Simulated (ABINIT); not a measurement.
# TlCl (Pm-3m): G0W0 with ABINIT, start to end, part 2 of 3

Wanted: ground state, empty states, screening and self-energy for TlCl (Pm-3m).

ABINIT 10.8.3; PBE and many-body steps on it, plane waves. Known limits of the many-body steps: not at the basis limit; no spin-orbit coupling; coarse k mesh.

So far. Step 2 (Ground state): The gap is direct, at (0.500, 0.000, 0.000).

The database entry behind the starting cell differs from later determinations by our own check (0.1 to 0.3 % short, probably kX units), so it need not match the best structure at ambient conditions.

## Step 3: Bands along the symmetry lines

Level of this step: DFT, PBE, plane waves, norm-conserving pseudopotentials (ABINIT).

Levels along a band path, at the cheap level, show where the edges lie and whether the meshes to come will hold them.

run.abi reads:

```
acell 3*1.0 Angstrom
rprim 
  3.834000000000 0.000000000000 0.000000000000
  0.000000000000 3.834000000000 0.000000000000
  0.000000000000 0.000000000000 3.834000000000
ntypat 2
znucl 81 17
natom 2
typat 1 2
xred 
  0.000000000000 0.000000000000 0.000000000000
  0.500000000000 0.500000000000 0.500000000000
pp_dirpath "pseudos"
pseudos "Tl.upf, Cl.upf"
ecut 34
iscf -2
irdden 1
kptopt 0
nkpt 50
kpt 
  0.00000000 0.00000000 0.00000000
  0.00000000 0.06250000 0.00000000
  0.00000000 0.12500000 0.00000000
  0.00000000 0.18750000 0.00000000
  0.00000000 0.25000000 0.00000000
  0.00000000 0.31250000 0.00000000
  0.00000000 0.37500000 0.00000000
  0.00000000 0.43750000 0.00000000
  0.00000000 0.50000000 0.00000000
  0.06250000 0.50000000 0.00000000
  0.12500000 0.50000000 0.00000000
  0.18750000 0.50000000 0.00000000
  0.25000000 0.50000000 0.00000000
  0.31250000 0.50000000 0.00000000
  0.37500000 0.50000000 0.00000000
  0.43750000 0.50000000 0.00000000
  0.50000000 0.50000000 0.00000000
  0.43750000 0.43750000 0.00000000
  0.37500000 0.37500000 0.00000000
  0.31250000 0.31250000 0.00000000
  0.25000000 0.25000000 0.00000000
  0.18750000 0.18750000 0.00000000
  0.12500000 0.12500000 0.00000000
  0.06250000 0.06250000 0.00000000
  0.00000000 0.00000000 0.00000000
  0.06250000 0.06250000 0.06250000
  0.12500000 0.12500000 0.12500000
  0.18750000 0.18750000 0.18750000
  0.25000000 0.25000000 0.25000000
  0.31250000 0.31250000 0.31250000
  0.37500000 0.37500000 0.37500000
  0.43750000 0.43750000 0.43750000
  0.50000000 0.50000000 0.50000000
  0.43750000 0.50000000 0.43750000
  0.37500000 0.50000000 0.37500000
  0.31250000 0.50000000 0.31250000
  0.25000000 0.50000000 0.25000000
  0.18750000 0.50000000 0.18750000
  0.12500000 0.50000000 0.12500000
  0.06250000 0.50000000 0.06250000
  0.00000000 0.50000000 0.00000000
  0.50000000 0.50000000 0.50000000
  0.50000000 0.50000000 0.43750000
  0.50000000 0.50000000 0.37500000
  0.50000000 0.50000000 0.31250000
  0.50000000 0.50000000 0.25000000
  0.50000000 0.50000000 0.18750000
  0.50000000 0.50000000 0.12500000
  0.50000000 0.50000000 0.06250000
  0.50000000 0.50000000 0.00000000
istwfk *1
nband 21
nbdbuf 2
tolwfr 1e-08
nstep 40
prtwf 0
prtvol 0
indata_prefix "in"
outdata_prefix "out"
tmpdata_prefix "tmp"
```

The run is started by

```
$ OMP_NUM_THREADS=1 mpirun -n 8 abinit run.abi > log
```

Numbers of over 12 decimals in the logs are rounded to 6 here.

The program printed:

```text
.Version 10.8.3 of ABINIT. v10.8.2 released Aug 2026.

 Symmetries : space group Pm -3 m (#221); Bravais cP (primitive cubic)
[... echo of the input left out ...]
== DATASET  1 ==================================================================
-   mpi_nproc: 8, omp_nthreads: 1 (-1 if OMP is not activated)

--- !DatasetInfo
iteration_state: {dtset: 1, }
dimensions: {natom: 2, nkpt: 50, mband: 21, nsppol: 1, nspinor: 1, nspden: 1, mpw: 3695, }
cutoff_energies: {ecut:  34.0, pawecutdg:  -1.0, }
electrons: {nelect:   2.80000000E+01, charge:   0.00000000E+00, occopt:   1.00000000E+00, tsmear:   1.00000000E-02, }

 Real(R)+Recip(G) space primitive vectors, cartesian coordinates (Bohr,Bohr^-1):
 R(1)=  7.2452100  0.0000000  0.0000000  G(1)=  0.1380222  0.0000000  0.0000000
 R(2)=  0.0000000  7.2452100  0.0000000  G(2)=  0.0000000  0.1380222  0.0000000
 R(3)=  0.0000000  0.0000000  7.2452100  G(3)=  0.0000000  0.0000000  0.1380222
 Unit cell volume ucvol=  3.8032330E+02 bohr^3
 Angles (23,13,12)=  9.00000000E+01  9.00000000E+01  9.00000000E+01 degrees

 getcut: wavevector=  0.0000  0.0000  0.0000  ngfft=  40  40  40
         ecut(hartree)=     34.000   => boxcut(ratio)=   2.10332

--- Pseudopotential description ------------------------------------------------
- Tl Generated using ONCVPSP code by D. R. Hamann
- 81.00000  21.00000  220201                  znucl, zion, pspdat
12 -101130 3 -1 2026                          pspcod,pspxc,lmax,lloc,mmax
     nproj     2     2     2     1
  pspatm : epsatm=   25.91746799
         --- l  ekb(1:nproj) -->
             0   15.652818    1.765788
             1    7.550351    1.235040
             2    3.870454    0.539641
             3    7.670230
 pspatm: atomic psp has been read  and splines computed

- Cl Generated using ONCVPSP code by D. R. Hamann
- 17.00000   7.00000  171031                  znucl, zion, pspdat
12 -101130 2 -1 1028                          pspcod,pspxc,lmax,lloc,mmax
     nproj     2     2     2     0
  pspatm : epsatm=    9.12776517
         --- l  ekb(1:nproj) -->
[...]
pspatm: atomic psp has been read  and splines computed

--------------------------------------------------------------------------------

================================================================================
 prteigrs : about to open file out_EIG
 Non-SCF case, kpt    1 (  0.00000  0.00000  0.00000), residuals and eigenvalues=
  6.56E-09  2.23E-09  2.80E-09  9.57E-09  3.61E-09  3.44E-09  7.49E-09  2.98E-09
  4.32E-09  5.34E-09  2.54E-09  1.89E-09  2.45E-09  3.65E-09  2.62E-09  7.58E-09
  2.27E-09  6.99E-09  7.53E-09  2.70E-05  8.19E-08
 -4.4509E+00 -2.4338E+00 -2.4338E+00 -2.4338E+00 -3.5479E-01 -2.1379E-01
 -2.1379E-01 -2.0482E-01 -2.0482E-01 -2.0482E-01 -1.5821E-02  9.5562E-02
  9.5562E-02  9.5562E-02  4.3826E-01  4.3826E-01  4.3905E-01  4.3905E-01
[...]
Non-SCF case, kpt    3 (  0.00000  0.12500  0.00000), residuals and eigenvalues=
[...]
5.82E-09  6.99E-09  4.71E-09  1.63E-04  7.56E-05
[...]
Non-SCF case, kpt   49 (  0.50000  0.50000  0.06250), residuals and eigenvalues=
[...]
Non-SCF case, kpt   50 (  0.50000  0.50000  0.00000), residuals and eigenvalues=
[...]
-2.0697E-01 -2.0697E-01 -2.0569E-01 -2.0238E-01  2.8099E-02  4.1896E-02
  4.1896E-02  1.1301E-01  3.3131E-01  3.3131E-01  4.6042E-01  4.6295E-01
[...]
--- !ResultsGS
iteration_state: {dtset: 1, }
comment   : Summary of ground state results
lattice_vectors:
- [  7.2452100,   0.0000000,   0.0000000, ]
- [  0.0000000,   7.2452100,   0.0000000, ]
- [  0.0000000,   0.0000000,   7.2452100, ]
lattice_lengths: [   7.24521,    7.24521,    7.24521, ]
lattice_angles: [ 90.000,  90.000,  90.000, ] # degrees, (23, 13, 12)
lattice_volume:   3.8032330E+02
convergence: {deltae:  0.000E+00, res2:  0.000E+00, residm:  9.966E-09, diffor:  0.000E+00, }
etotal    :  -2.07527405E+02
entropy   :   0.00000000E+00
fermie    :   1.51674752E-01
cartesian_stress_tensor: null
pressure_GPa: null
xred      :
- [  0.0000E+00,   0.0000E+00,   0.0000E+00, Tl]
- [  5.0000E-01,   5.0000E-01,   5.0000E-01, Cl]
cartesian_forces: null
force_length_stats: {min: null, max: null, mean: null, }

 Integrated electronic density in atomic spheres:
 ------------------------------------------------
 Atom  Sphere_radius  Integrated_density
[...]
================================================================================

 ----iterations are completed or convergence reached----

 Mean square residual over all n,k,spin=   49.840E-10; max=  99.655E-10
 reduced coordinates (array xred) for    2 atoms
       0.000000000000      0.000000000000      0.000000000000
       0.500000000000      0.500000000000      0.500000000000

 cartesian coordinates (angstrom) at end:
    1      0.000000     0.000000     0.000000
    2      1.917000     1.917000     1.917000
 length scales=  1.889726125908  1.889726125908  1.889726125908 bohr
              =  1.000000000000  1.000000000000  1.000000000000 angstroms
 prteigrs : about to open file out_EIG
 Eigenvalues (hartree) for nkpt=  50  k points:
 kpt#   1, nband= 21, wtk=  1.00000, kpt=  0.0000  0.0000  0.0000 (reduced coord)
[...]
kpt#   2, nband= 21, wtk=  1.00000, kpt=  0.0000  0.0625  0.0000 (reduced coord)
[...]
kpt#   3, nband= 21, wtk=  1.00000, kpt=  0.0000  0.1250  0.0000 (reduced coord)
[...]
kpt#  49, nband= 21, wtk=  1.00000, kpt=  0.5000  0.5000  0.0625 (reduced coord)
[...]
0.44385    0.46496    0.56982    0.56982    0.59561
 kpt#  50, nband= 21, wtk=  1.00000, kpt=  0.5000  0.5000  0.0000 (reduced coord)
  -4.45086   -2.43379   -2.43379   -2.43377   -0.34165   -0.21025   -0.20697   -0.20697
  -0.20569   -0.20238    0.02810    0.04190    0.04190    0.11301    0.33131    0.33131
   0.46042    0.46295    0.56725    0.56725    0.57450

== END DATASET(S) ==============================================================
================================================================================

 -outvars: echo values of variables after computation  --------
            nband          21
             nkpt          50
          spgroup         221
 [... the other variables as echoed above ...]

 Calculation completed.
```

Run time: 8.6 s. Hardware: 8 MPI ranks of Arm Neoverse V2, shared host; peak memory 0.52 GiB.

This step gave:

| Property | Result |
| --- | --- |
| gap | 2.082 eV |
| k of the valence top | 0, 0.5, 0 |
| k of the conduction bottom | 0, 0.5, 0 |
| least direct gap | 2.082 eV |

The gap is 2.082 eV, as in the run before at this level.

Electronic bands along the path, in eV, zero at the top of the highest filled band:

```
    point  band 11  band 12  band 13  band 14  band 15  band 16  band 17  band 18
        Γ    -4.56    -1.53    -1.53    -1.53     7.80     7.80     7.82     7.82
  halfway    -5.02    -1.32    -1.32    -1.02     4.44     7.18     7.18     8.16
        X    -5.44    -1.10    -1.10     0.00     2.08     6.56     6.56     8.73
  halfway    -4.87    -2.21    -1.07    -1.01     3.49     5.45     7.27     9.26
        M    -3.36    -2.99    -2.99    -1.05     4.89     4.89     8.40     8.47
  halfway    -4.88    -2.29    -1.20    -0.48     4.12     5.60     7.27     9.32
        Γ    -4.56    -1.53    -1.53    -1.53     7.80     7.80     7.82     7.82
  halfway    -4.60    -1.97    -1.97    -0.62     4.83     4.83     5.36    10.57
        R    -2.16    -2.02    -2.02    -2.02     2.54     2.54     2.54    12.84
  halfway    -4.30    -2.19    -1.60    -1.27     3.73     4.04     6.31    10.48
        X    -5.44    -1.10    -1.10     0.00     2.08     6.56     6.56     8.73
jump to R    -2.16    -2.02    -2.02    -2.02     2.54     2.54     2.54    12.84
  halfway    -2.89    -2.56    -2.56    -1.58     3.67     3.67     4.82    10.16
        M    -3.36    -2.99    -2.99    -1.05     4.89     4.89     8.40     8.47
```

The electronic bands as a text plot (rows in eV, shown from -8.0 to 7.8 only):

```
    7.5 |++++       +     +++++++++
    6.8 |+   +++++++            ++ ++                +++++     +
    6.2 | +      ++           ++     +              +   +     +
    5.5 |  +       ++      +++        +++++           ++
    4.9 |            ++++++   +         ++        ++ +       +  +
    4.2 |   +        +    ++++            +++    +  +       + ++
    3.5 |    +      +                      ++     ++++      ++
    2.9 |     +    +                         +  ++    ++  ++
    2.2 |      ++++                           ++        ++
    1.6 |
    0.9 |
    0.2 |       **                                       *
   -0.4 |    ***  **        ***      *****            ***
   -1.1 | ************************ **     *         ******    ***
   -1.7 |**       ** *    *   **************************  ****
   -2.4 |           * * ** ***               ********     ****
   -3.1 |            ******                **    *           ****
   -3.7 |             * **                        **
   -4.4 |**          *    *     *****   ***         *
   -5.0 |  ****   ***      *****     ***             ***
   -5.7 |      ***                                      **
   -6.4 |
   -7.0 |
   -7.7 |
         Γ      X      M          Γ            R        X|R     M
```

## Step 4: Empty states on the mesh, 4×4×4 mesh, 90 bands

The sums over transitions need many empty states on a uniform mesh; this step solves for them.

run.abi reads:

```
acell 3*1.0 Angstrom
rprim 
  3.834000000000 0.000000000000 0.000000000000
  0.000000000000 3.834000000000 0.000000000000
  0.000000000000 0.000000000000 3.834000000000
ntypat 2
znucl 81 17
natom 2
typat 1 2
xred 
  0.000000000000 0.000000000000 0.000000000000
  0.500000000000 0.500000000000 0.500000000000
pp_dirpath "pseudos"
pseudos "Tl.upf, Cl.upf"
ecut 34
ngkpt 4 4 4
nshiftk 1
shiftk 0 0 0
kptopt 1
chksymbreak 0
iscf -2
irdden 1
istwfk *1
nband 90
nbdbuf 8
tolwfr 1e-09
nstep 60
prtvol 0
indata_prefix "in"
outdata_prefix "out"
tmpdata_prefix "tmp"
```

The program printed:

```text
.Version 10.8.3 of ABINIT. v10.8.2 released Aug 2026.

 Symmetries : space group Pm -3 m (#221); Bravais cP (primitive cubic)
[... echo of the input left out ...]
== DATASET  1 ==================================================================
-   mpi_nproc: 8, omp_nthreads: 1 (-1 if OMP is not activated)
-    --> not optimal distribution: autoparal keyword recommended in input file <--

--- !DatasetInfo
iteration_state: {dtset: 1, }
dimensions: {natom: 2, nkpt: 10, mband: 90, nsppol: 1, nspinor: 1, nspden: 1, mpw: 3695, }
cutoff_energies: {ecut:  34.0, pawecutdg:  -1.0, }
electrons: {nelect:   2.80000000E+01, charge:   0.00000000E+00, occopt:   1.00000000E+00, tsmear:   1.00000000E-02, }

 Real(R)+Recip(G) space primitive vectors, cartesian coordinates (Bohr,Bohr^-1):
 R(1)=  7.2452100  0.0000000  0.0000000  G(1)=  0.1380222  0.0000000  0.0000000
 R(2)=  0.0000000  7.2452100  0.0000000  G(2)=  0.0000000  0.1380222  0.0000000
 R(3)=  0.0000000  0.0000000  7.2452100  G(3)=  0.0000000  0.0000000  0.1380222
 Unit cell volume ucvol=  3.8032330E+02 bohr^3
 Angles (23,13,12)=  9.00000000E+01  9.00000000E+01  9.00000000E+01 degrees

 getcut: wavevector=  0.0000  0.0000  0.0000  ngfft=  40  40  40
         ecut(hartree)=     34.000   => boxcut(ratio)=   2.10332

--- Pseudopotential description ------------------------------------------------
- Tl Generated using ONCVPSP code by D. R. Hamann
- 81.00000  21.00000  220201                  znucl, zion, pspdat
12 -101130 3 -1 2026                          pspcod,pspxc,lmax,lloc,mmax
     nproj     2     2     2     1
  pspatm : epsatm=   25.91746799
         --- l  ekb(1:nproj) -->
             0   15.652818    1.765788
             1    7.550351    1.235040
             2    3.870454    0.539641
             3    7.670230
 pspatm: atomic psp has been read  and splines computed

- Cl Generated using ONCVPSP code by D. R. Hamann
- 17.00000   7.00000  171031                  znucl, zion, pspdat
12 -101130 2 -1 1028                          pspcod,pspxc,lmax,lloc,mmax
     nproj     2     2     2     0
  pspatm : epsatm=    9.12776517
         --- l  ekb(1:nproj) -->
[...]
pspatm: atomic psp has been read  and splines computed

--------------------------------------------------------------------------------

================================================================================
 prteigrs : about to open file out_EIG
 Non-SCF case, kpt    1 (  0.00000  0.00000  0.00000), residuals and eigenvalues=
  4.69E-10  4.02E-10  4.72E-10  9.81E-10  2.25E-10  1.45E-10  1.46E-10  1.29E-10
  2.36E-10  2.60E-10  2.24E-10  3.04E-10  5.27E-10  7.74E-10  3.27E-10  8.15E-10
  1.97E-10  2.27E-10  4.13E-10  5.60E-10  1.24E-10  1.81E-10  7.14E-10  1.50E-10
[...]
1.04E-09  1.74E-04
 -4.4509E+00 -2.4338E+00 -2.4338E+00 -2.4338E+00 -3.5479E-01 -2.1379E-01
 -2.1379E-01 -2.0482E-01 -2.0482E-01 -2.0482E-01 -1.5821E-02  9.5562E-02
  9.5562E-02  9.5562E-02  4.3826E-01  4.3826E-01  4.3905E-01  4.3905E-01
[...]
2.1861E+00  2.1895E+00  2.1895E+00  2.1895E+00  2.2530E+00  2.2530E+00
  2.3017E+00  2.3017E+00  2.3171E+00  2.3171E+00  2.3171E+00  2.5680E+00
 prteigrs : prtvol=0 or 1, do not print more k-points.

--- !ResultsGS
iteration_state: {dtset: 1, }
comment   : Summary of ground state results
lattice_vectors:
- [  7.2452100,   0.0000000,   0.0000000, ]
- [  0.0000000,   7.2452100,   0.0000000, ]
- [  0.0000000,   0.0000000,   7.2452100, ]
lattice_lengths: [   7.24521,    7.24521,    7.24521, ]
lattice_angles: [ 90.000,  90.000,  90.000, ] # degrees, (23, 13, 12)
lattice_volume:   3.8032330E+02
convergence: {deltae:  0.000E+00, res2:  0.000E+00, residm:  9.955E-10, diffor:  0.000E+00, }
etotal    :  -2.07527405E+02
entropy   :   0.00000000E+00
fermie    :   1.51674752E-01
cartesian_stress_tensor: null
pressure_GPa: null
xred      :
- [  0.0000E+00,   0.0000E+00,   0.0000E+00, Tl]
- [  5.0000E-01,   5.0000E-01,   5.0000E-01, Cl]
cartesian_forces: null
force_length_stats: {min: null, max: null, mean: null, }

 Integrated electronic density in atomic spheres:
 ------------------------------------------------
 Atom  Sphere_radius  Integrated_density
[...]
================================================================================

 ----iterations are completed or convergence reached----

 Mean square residual over all n,k,spin=   44.318E-11; max=  99.547E-11
 reduced coordinates (array xred) for    2 atoms
       0.000000000000      0.000000000000      0.000000000000
       0.500000000000      0.500000000000      0.500000000000

 cartesian coordinates (angstrom) at end:
    1      0.000000     0.000000     0.000000
    2      1.917000     1.917000     1.917000
 length scales=  1.889726125908  1.889726125908  1.889726125908 bohr
              =  1.000000000000  1.000000000000  1.000000000000 angstroms
 prteigrs : about to open file out_EIG
 Eigenvalues (hartree) for nkpt=  10  k points:
 kpt#   1, nband= 90, wtk=  0.01563, kpt=  0.0000  0.0000  0.0000 (reduced coord)
[...]
2.07230    2.17473    2.17473    2.17473    2.18606    2.18606    2.18606    2.18952
   2.18952    2.18952    2.25297    2.25297    2.30168    2.30168    2.31705    2.31705
   2.31705    2.56797
 prteigrs : prtvol=0 or 1, do not print more k-points.

== END DATASET(S) ==============================================================
================================================================================

 -outvars: echo values of variables after computation  --------
            nband          90
             nkpt          10
          spgroup         221
 [... the other variables as echoed above ...]

 Calculation completed.
```

Wall time 14 s (8 MPI ranks); peak memory 0.53 GiB.

Numbers from this step:

```
gap                                                           : 2.082 eV
k of the valence top                                          : 0.5, 0, 0
k of the conduction bottom                                    : 0.5, 0, 0
least direct gap                                              : 2.082 eV
k points computed                                             : 10
lowest point of the top converged band, above the valence top : 55.4527 eV
```

On this mesh the gap is 2.082 eV.

(Part 2 of 3 ends here.)

[Paths, hosts, dates, memory and timing lines, banners, echoed tables and standing remarks are left out of the program output.]

[Logs are printed without paths, hosts, clocks, repeated set-up lines and the standing remarks that a program may print on its own settings, such as how far it seeks lower states.]

[Runs of the session that timed out or met a known fault of the program may be left out.]

[Hosts, paths, dates, database ids (printed as entryN), source tags and the programs' standing remarks are cut or masked in the printed files.]

[G0W0 gaps are taken among the corrected bands and points alone; a level outside them can change the order at an edge.]

[Where the unnamed code stands beside ABINIT at settings called matched, ABINIT's density can come from a denser mesh and the files from another edition; pairs whose starting gaps differed by over 0.03 eV were left out, so agreement reads better than it is.]
